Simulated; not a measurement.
**Magnetic state of TlCrS2 from several starts**

A self-consistent run ends on one state, which hangs on the start. Several orders of TlCrS2 are therefore started and their energies compared.

Method: PBEsol with U = 3.5 eV on Cr d; plane-wave spin-polarised DFT, collinear, PAW, self-consistent single point; PAW set soft_1.

## (1) Set-up

It takes space group R3m (No. 160, trigonal). Conventional cell: a = 3.538 Å, b = 3.538 Å, c = 21.920 Å, α = 90.00°, β = 90.00°, γ = 120.00°. Cr has 6 S at 2.39 Å nearest. Nearest to Tl lie 6 S at 3.16 Å and 6 Tl at 3.54 Å. Nearest to S lie 3 Cr at 2.39 Å and 3 Tl at 3.16 Å. Nearest to S lie 3 Cr at 2.39 Å and 3 Tl at 3.16 Å. Farther neighbours and most contacts between anions are not listed.

## (2) Run 1 (ferro +)

The first start has every moment pointing the same way.

input.yaml reads:

```yaml
crystal:
  lattice:
    - [1.769, 1.0213326262, 7.3066666667]
    - [-1.769, 1.0213326262, 7.3066666667]
    - [0.0, -2.0426652524, 7.3066666667]
  atoms:
    - { symbol: Cr, position: [0.0, 0.0, 0.0], spin: 3.0 }
    - { symbol: Tl, position: [0.1667, 0.1667, 0.1667] }
    - { symbol: S, position: [0.39, 0.39, 0.39] }
    - { symbol: S, position: [0.61, 0.61, 0.61] }
magnetization:
  spin_polarized: true
kpoints:
  mp_grid: { grid: [10, 10, 10] }
hamiltonian:
  xc: pbesol
  hubbard:
    sites: [{ species: Cr, l: d, u_eff: 3.5 }]
    projectors: ortho-atomic
  pseudopotentials: { kind: paw, paw: { folder: soft_1 }, xc_functional: pbe }
scf:
  occupations: { method: fermi_dirac, width: 0.05 }
checkpoint:
  write: ground.run
  compress: false
  write_wavefunctions: false
  write_every: 100000
```

Launch:

```sh
$ dft run input.yaml --threads 4 --pin off --max-ram 8192MiB --backend cpu --events-out ev --progress --plain --runs-dir out
```

Numbers of over 12 decimals in the logs are rounded to 6 here.

What it wrote:

```text
basis.fft_grid_basis auto: the FFT boxes are laid along the combinations [[1, 0, -1], [0, 1, -1], [0, 0, 1]] of the cell's own vectors, 3.538, 3.538 and 7.587 Å long. The dense box has 24×24×54 points. Along the cell's own vectors, as sized, it would have 54×54×54, 5.06 times as many. Of the 6 symmetry operations that the crystal satisfies within crystal.symmetry.tolerance (time reversal apart; of a slab, those that  [...]
Engine: dft, aarch64-unknown-linux-gnu
Pseudopotentials: kind: paw
Pseudopotential: Cr, paw, valence charge 14, recommended cutoff 420 eV (normal), soft_1/Cr.paw
Pseudopotential: Tl, paw, valence charge 13, recommended cutoff 420 eV (normal), soft_1/Tl.paw
Pseudopotential: S, paw, valence charge 6, recommended cutoff 420 eV (normal), soft_1/S.paw
Functional definition: PBEsol
  exchange = pbesol_x
  correlation = pbesol_c
Crystal: 4 atoms, lattice volume = 79.207 Å³
Basis set: ecut = 420 eV, 1531 PW (Γ), FFT grids on a1−a3, a2−a3, a3
Bands: 26, of which v1, the nominal top of the filled ones, is band 20 counted from 1 (19 counted from 0)
Symmetry: 6 space group operations
Space group: R3m (ITA 160), of the structure as read, at distance tolerance 4.3e-5 Å
Magnetic group: BNS 160.65 (UNI 1295), of the structure as read, at distance tolerance 4.3e-5 Å
k-points: 116 of 1000 (time reversal used)
Non-local potential: Cr, projectors of the file, l = 0: 3, l = 1: 2, l = 2: 3, l = 3: 1
Non-local potential: Tl, projectors of the file, l = 0: 2, l = 1: 2, l = 2: 2, l = 3: 1
Non-local potential: S, projectors of the file, l = 0: 2, l = 1: 2, l = 2: 1
PAW form: soft (Blöchl's): semilocal exchange-correlation on the pseudo side does not see the compensation charge
PAW frozen core: Cr, regenerated for the run's functional, and the local potential with it (the file was generated under x = pbe(κ = 0.804, μ = 0.219515), c = pbe(β = 0.066725))
PAW frozen core: Tl, regenerated for the run's functional, and the local potential with it (the file was generated under x = pbe(κ = 0.804, μ = 0.219515), c = pbe(β = 0.066725))
PAW frozen core: S, regenerated for the run's functional, and the local potential with it (the file was generated under x = pbe(κ = 0.804, μ = 0.219515), c = pbe(β = 0.066725))
PAW one-centre angular grid: Cr, 590 points (default); XC on 64 Gauss nodes
PAW one-centre angular grid: Tl, 590 points (default); XC on 64 Gauss nodes
PAW one-centre angular grid: S, 110 points (default); XC on 64 Gauss nodes
Initial density: superposition of atomic densities (chi_scale 0.1, normalization cell, long waves kept (reshape's long-wave potential 0.34 eV rms))
Starting moments: Σ|m| = 3 μB on 1 of 4 sites
Initial wavefunctions: pseudopotential atomic-orbital guess
Functional: x = pbesol(κ = 0.804, μ = 0.123457), c = pbesol(β = 0.046)
SCF iter   1: F=—  HF=-16416.775261 eV  |F-HF|=—  |Δ(HF+E_count)|=         —  Δρ=6.22e-2 (↑6.22e-2 ↓2.72e-2)  dr2=8.29e0  dr2_m=5.02e-1  M=2.680 μB ∫|m|=3.268 μB  β_m=0.30  ethr=3.10e-3  ⟨swp⟩=6.7  Hψ=28579  notcnv=0
preconditioner: auto → Kerker (q_TF=auto, 2.424 Å⁻¹)  [metal: Δε(μ)=0.017 eV  Ē_g=10.991 eV  σ=0.050 eV  W_gap=0.09  n_scr=22 (ndim 8)  ℏωp=23.2 eV  f_vac=0.000  D(μ)=2.57/eV (n_scr^D=22)]
spin=Collinear: Kerker preconditioning applied to the charge; magnetization (m = ρ↑ − ρ↓) channel mixes plain (no charge-response kernel on spin).
SCF iter   2: F=—  HF=-16416.400604 eV  |F-HF|=—  |Δ(HF+E_count)|=   3.75e-1  Δρ=1.81e-2 (↑1.81e-2 ↓1.79e-2)  dr2=3.97e-1  dr2_m=1.45e-1  M=3.020 μB ∫|m|=3.717 μB  β_m=1.00  ethr=3.10e-3  ⟨swp⟩=2.9  Hψ=14147  notcnv=0  defer=233
SCF iter   3: F=—  HF=-16416.644673 eV  |F-HF|=—  |Δ(HF+E_count)|=   2.44e-1  Δρ=8.56e-3 (↑8.56e-3 ↓8.14e-3)  dr2=2.33e-1  dr2_m=2.81e-3  M=3.011 μB ∫|m|=3.846 μB  β_m=1.00  ethr=1.02e-3  ⟨swp⟩=2.8  Hψ=11227  notcnv=0  defer=229
SCF iter   4: F=—  HF=-16416.695736 eV  |F-HF|=—  |Δ(HF+E_count)|=   5.11e-2  Δρ=1.97e-3 (↑1.97e-3 ↓1.88e-3)  dr2=1.64e-2  dr2_m=5.62e-4  M=3.010 μB ∫|m|=3.882 μB  β_m=0.30  ethr=5.98e-4  ⟨swp⟩=2.7  Hψ=10853  notcnv=0  defer=229
Mixer restart at iter 4: flushing history
spin-set hold released at iteration 4 (site moments contracting): the magnetisation degrees of freedom join the quasi-Newton model from the next iteration; the mixer history was flushed
SCF iter   5: F=—  HF=-16416.752740 eV  |F-HF|=—  |Δ(HF+E_count)|=   5.70e-2  Δρ=1.47e-3 (↑1.41e-3 ↓1.47e-3)  dr2=1.22e-2  dr2_m=2.42e-4  M=3.009 μB ∫|m|=3.864 μB  β_m=0.65  ethr=4.20e-5  ⟨swp⟩=1.6  Hψ=7888  notcnv=0  defer=199
SCF iter   6: F=—  HF=-16416.818507 eV  |F-HF|=—  |Δ(HF+E_count)|=   6.58e-2  Δρ=1.77e-3 (↑1.77e-3 ↓8.02e-4)  dr2=4.50e-3  dr2_m=1.02e-3  M=3.007 μB ∫|m|=3.786 μB  β_m=0.82  ethr=3.14e-5  ⟨swp⟩=2.6  Hψ=9926  notcnv=0  defer=195
SCF iter   7: F=—  HF=-16416.820617 eV  |F-HF|=—  |Δ(HF+E_count)|=   2.11e-3  Δρ=1.74e-3 (↑1.74e-3 ↓1.02e-3)  dr2=5.78e-3  dr2_m=1.36e-4  M=3.009 μB ∫|m|=3.758 μB  β_m=0.64  ethr=1.15e-5  ⟨swp⟩=2.2  Hψ=12075  notcnv=0  defer=192
SCF iter   8: F=—  HF=-16416.819643 eV  |F-HF|=—  |Δ(HF+E_count)|=   9.74e-4  Δρ=4.74e-4 (↑4.74e-4 ↓2.82e-4)  dr2=3.62e-4  dr2_m=8.86e-5  M=3.008 μB ∫|m|=3.743 μB  β_m=0.76  ethr=1.15e-5  ⟨swp⟩=2.0  Hψ=11368  notcnv=0  defer=193
SCF iter   9: F=—  HF=-16416.819678 eV  |F-HF|=—  |Δ(HF+E_count)|=   3.54e-5  Δρ=7.54e-5 (↑5.91e-5 ↓7.54e-5)  dr2=2.99e-5  dr2_m=5.56e-7  M=3.008 μB ∫|m|=3.731 μB  β_m=0.88  ethr=9.27e-7  ⟨swp⟩=2.2  Hψ=7795  notcnv=0  defer=193
SCF iter  10: F=—  HF=-16416.819674 eV  |F-HF|=—  |Δ(HF+E_count)|=   4.36e-6  Δρ=2.03e-5 (↑1.83e-5 ↓2.03e-5)  dr2=3.60e-6  dr2_m=5.85e-8  M=3.008 μB ∫|m|=3.730 μB  β_m=0.94  ethr=7.67e-8  ⟨swp⟩=2.0  Hψ=7657  notcnv=0  defer=195
SCF iter  11: F=—  HF=-16416.819674 eV  |F-HF|=—  |Δ(HF+E_count)|=   3.53e-7  Δρ=9.69e-6 (↑9.69e-6 ↓5.65e-6)  dr2=2.91e-7  dr2_m=2.62e-8  M=3.008 μB ∫|m|=3.730 μB  β_m=0.97  ethr=9.24e-9  ⟨swp⟩=2.4  Hψ=8653  notcnv=0  defer=195
SCF iter  12: F=-16416.819674 eV  HF=-16416.819674 eV  |F-HF|=1.83e-8  |Δ(HF+E_count)|=   2.88e-8  Δρ=4.38e-6 (↑4.38e-6 ↓1.68e-6)  dr2=3.08e-8  dr2_m=1.79e-9  M=3.008 μB ∫|m|=3.730 μB  ethr=2.56e-10  ⟨swp⟩=3.0  Hψ=12877  notcnv=0
SCF 1 converged in 12 iterations: F = -16416.819674 eV  dr2 = 3.08e-8
  greatest PAW one-centre occupation: 1.000 electrons in one spin orbital (limit 2), on the Cr atom at site 0 (counted from 0), in its partial waves of l = 0
SCF converged after 12 iterations
Magnetization: 3.0077 μB (21.0038 up, 17.9962 down)
Absolute magnetization: 3.7304 μB (∫|ρ↑−ρ↓|, with the PAW one-centre terms)
Spin contamination: 0.1781 ħ² per cell (⟨S²⟩ above its minimum at these occupations)
Per-site moments (μB) at R_I (Å): [(2.917442, 0.986158), (-0.00554403, 1.303320), (-0.137364, 0.986158), (-0.131884, 0.986158)]
Free energy (F): -16416.819674 eV
Harris-Foulkes:  -16416.819674 eV  (|F-HF|=1.83e-8)
Internal energy: -16416.816604 eV  (E = F + TS)
E sigma→0 (E₀):  -16416.818139 eV
Entropy (-TS):   -0.003069 eV (-0.767 meV/atom)
Fermi energy:    9.818967 eV
--- Per-component energies (eV) ---
  E_band       = -239.482644
  E_kinetic    = 779.344842
  E_local      = -3028.320447  (includes V_loc(G=0)·N_el)
  E_nonlocal   = 435.582349
  E_hartree    = 1273.354605
  E_xc         = -476.214321
  E_vxc        = -436.225521  (∫ρ·V_xc dr)
  E_hubbard    = 1.960589  (on-site DFT+U / exact-exchange correction)
  E_vhub       = -4.455273  (the Hubbard potential's part of the band-sum identity)
  E_paw        = -12415.285033  (= ΣΔE_a)
  E_vpaw       = -532.111886  (= ΣTr[D̂ρ^β])
  E_aug_tail   = 0.000769  (compensation charges beyond the density's cutoff)
  E_ewald      = -2987.562188
  E_core_change = 0.322231  (= ΣΔE_core)
  E_smearing   = -0.003069  (= −TS)
  E_closure    = -0.000000  (closes the sum)
  Σ components = -16416.819674   (vs F -16416.819674, Δ=0.00e0)
Occupation matrices written to <dir>
```

Run time: 16 s. Hardware: 4 threads of Arm Neoverse V2, shared host; peak memory 0.76 GiB.

Site moment by atom:

```csv
atom,site moment (μB)
Cr1,2.92
Tl2,-0.01
S3,-0.14
S4,-0.13
```

The run ends ferromagnetic, with moments up to 2.92 μB.

## (3) Start 2: antiferro q=(0,0,1/2) +−

Wavevectors q are in fractions of the reciprocal vectors of the first cell as typed.

Now an order with opposed moments, at the same cutoff and smearing.

The shells start from the occupation matrices of the lowest run so far, in the hope that the orders share one orbital state.

The cell is doubled to 8 atoms to hold this order.

input.yaml reads:

```yaml
crystal:
  lattice:
    - [1.769, 1.0213326262, 7.3066666667]
    - [-1.769, 1.0213326262, 7.3066666667]
    - [0.0, -4.0853305048, 14.6133333334]
  atoms:
    - { symbol: Cr, position: [0.0, 0.0, 0.0], spin: 3.0 }
    - { symbol: Cr, position: [0.0, 0.0, 0.5], spin: -3.0 }
    - { symbol: Tl, position: [0.1667, 0.1667, 0.08335] }
    - { symbol: Tl, position: [0.1667, 0.1667, 0.58335] }
    - { symbol: S, position: [0.39, 0.39, 0.195] }
    - { symbol: S, position: [0.39, 0.39, 0.695] }
    - { symbol: S, position: [0.61, 0.61, 0.305] }
    - { symbol: S, position: [0.61, 0.61, 0.805] }
magnetization:
  spin_polarized: true
kpoints:
  mp_grid: { grid: [10, 10, 5] }
hamiltonian:
  xc: pbesol
  hubbard:
    occupation_matrices:
      a0_more:
        matrix:
          - [0.9846, 0.0, 0.0, 0.0, 0.0]
          - [0.0, 0.6969, 0.0, 0.0, -0.2068]
          - [0.0, 0.0, 0.6969, -0.2068, 0.0]
          - [0.0, 0.0, -0.2068, 0.8352, 0.0]
          - [0.0, -0.2068, 0.0, 0.0, 0.8352]
      a0_less:
        matrix:
          - [0.0618, 0.0, 0.0, 0.0, 0.0]
          - [0.0, 0.1939, 0.0, 0.0, 0.0983]
          - [0.0, 0.0, 0.1939, 0.0983, 0.0]
          - [0.0, 0.0, 0.0983, 0.1441, 0.0]
          - [0.0, 0.0983, 0.0, 0.0, 0.1441]
    sites:
      - { site: 0, l: d, u_eff: 3.5, starting_ns: [{ spin: up, occupation_matrix: a0_more }, { spin: down, occupation_matrix: a0_less }] }
      - { site: 1, l: d, u_eff: 3.5, starting_ns: [{ spin: up, occupation_matrix: a0_less }, { spin: down, occupation_matrix: a0_more }] }
    projectors: ortho-atomic
  pseudopotentials: { kind: paw, paw: { folder: soft_1 }, xc_functional: pbe }
scf:
  occupations: { method: fermi_dirac, width: 0.05 }
  lower_state_search: "off"
checkpoint:
  write: ground.run
  compress: false
  write_wavefunctions: false
  write_every: 100000
```

What it wrote:

```text
[...]
Crystal: 8 atoms, lattice volume = 158.415 Å³
Basis set: ecut = 420 eV, 3093 PW (Γ)
Bands: 51, of which v1, the nominal top of the filled ones, is band 39 counted from 1 (38 counted from 0)
Symmetry: 2 space group operations
[...]
k-points: 141 of 500 (time reversal used)
[...]
Starting moments: Σ|m| = 6 μB on 2 of 8 sites
Starting magnetic order: antiferromagnet; a translation exchanges its spin sublattices: spin-degenerate at every k-point
[...]
SCF iter   1: F=—  HF=-32834.544960 eV  |F-HF|=—  |Δ(HF+E_count)|=         —  Δρ=4.76e-2 (↑4.76e-2 ↓4.76e-2)  dr2=1.41e1  dr2_m=1.04e0  M=0.000 μB ∫|m|=6.259 μB  β_m=0.30  ethr=3.10e-3  ⟨swp⟩=6.1  Hψ=28567  notcnv=0  defer=65
[...]
SCF iter  14: F=-32833.514210 eV  HF=-32833.514210 eV  |F-HF|=1.36e-8  |Δ(HF+E_count)|=   1.20e-8  Δρ=1.73e-6 (↑1.73e-6 ↓1.73e-6)  dr2=1.60e-8  dr2_m=1.12e-9  M=0.000 μB ∫|m|=7.110 μB  ethr=1.28e-10  ⟨swp⟩=2.6  Hψ=13542  notcnv=0
SCF 1 converged in 14 iterations: F = -32833.514210 eV  dr2 = 1.60e-8
[...]
SCF converged after 14 iterations
Magnetization: 0.0000 μB (39.0000 up, 39.0000 down)
Absolute magnetization: 7.1046 μB (∫|ρ↑−ρ↓|, with the PAW one-centre terms)
[...]
Per-site moments (μB) at R_I (Å): [(2.839475, 0.986158), (-2.839475, 0.986158), (0.015789, 1.303320), (-0.015789, 1.303320), (-0.032497, 0.986158), (0.032497, 0.986158), (0.036886, 0.986158), (-0.036886, 0.986158)]
Free energy (F): -32833.514210 eV
[...]
Internal energy: -32833.509080 eV  (E = F + TS)
E sigma→0 (E₀):  -32833.511645 eV
Entropy (-TS):   -0.005129 eV (-0.641 meV/atom)
Fermi energy:    9.884154 eV
[...]
--- Specified on-site occupations, and those of the state reported ---
  electrons in the specified blocks: 9.5732 specified, 9.5647 found
  site 0 (l=d) ↑: largest change of an orbital's occupation 0.0384; electrons 4.0488 specified, 4.0077 found; spectral distance 0.0357
  site 1 (l=d) ↓: largest change of an orbital's occupation 0.0384; electrons 4.0488 specified, 4.0077 found; spectral distance 0.0357
[...]
Occupation matrices written to <dir>
```

Elapsed: 38 s, on 4 threads; peak memory 1.8 GiB; 2.5 min of CPU time.

Site moment by atom:

```csv
atom,site moment (μB)
Cr1,2.84
Cr2,-2.84
Tl3,0.02
Tl4,-0.02
S5,-0.03
S6,0.03
S7,0.04
S8,-0.04
```

The run ends antiferromagnetic, with moments up to 2.84 μB, 15.6 meV an atom above the first run in free energy.

## (4) Ranking

Lowest of the starts tried; no proof of the ground state. Ranking, by row:

```
             typed order        final state  order kept  energy over the lowest (meV an atom)  energy (meV a magnetic atom)  largest moment (μB)  net moment (μB a cell)  atoms
                 ferro +      ferromagnetic         yes                                     0                             0                2.917                   3.008      4
antiferro q=(0,0,1/2) +-  antiferromagnetic         yes                                 15.64                         62.57                2.839                       0      8
```

## (5) Summary of results

* lowest state found: ferromagnetic (typed ferro +)
* largest site moment in that state: 2.92 μB
* net moment a cell in that state: 3.01 μB
* next state: antiferromagnetic, 62.6 meV a magnetic atom higher

Of the runs that finished, the ferromagnetic state from the start «ferro +» lies lowest, with moments up to 2.92 μB, 63 meV a magnetic atom below the next, an antiferromagnetic state. The moments on Cr change by no more than 3 % between the orders, so they keep their size.

Caveats: Only free energies at a smearing of 0.05 eV are compared; with states at the Fermi level the differences shift at zero width. Only 2 distinct collinear end states were compared; further patterns, canted and longer-period orders are not in the ranking. The cell is a database entry; whether it is the phase that this substance takes at low temperature was not checked, so the results belong to this structure alone. This state has no gap, for one spin at least. Whether the real crystal is a metal was not checked: correlation or a distortion that this level or cell lacks can open a gap in such compounds, and a U can create order in a metal.

[Logs and program files are shortened in this print: banners, set-up blocks, solver, clock and traceback lines can be left out without a mark of their own.]

[Logs are printed without paths, hosts, clocks, repeated set-up lines and the standing remarks that a program may print on its own settings, such as how far it seeks lower states.]

[Hosts, paths, dates, database ids (printed as entryN), source tags and the programs' standing remarks are cut or masked in the printed files.]

[Where a cell is said to come from a database of computed structures, the database is the Materials Project.]
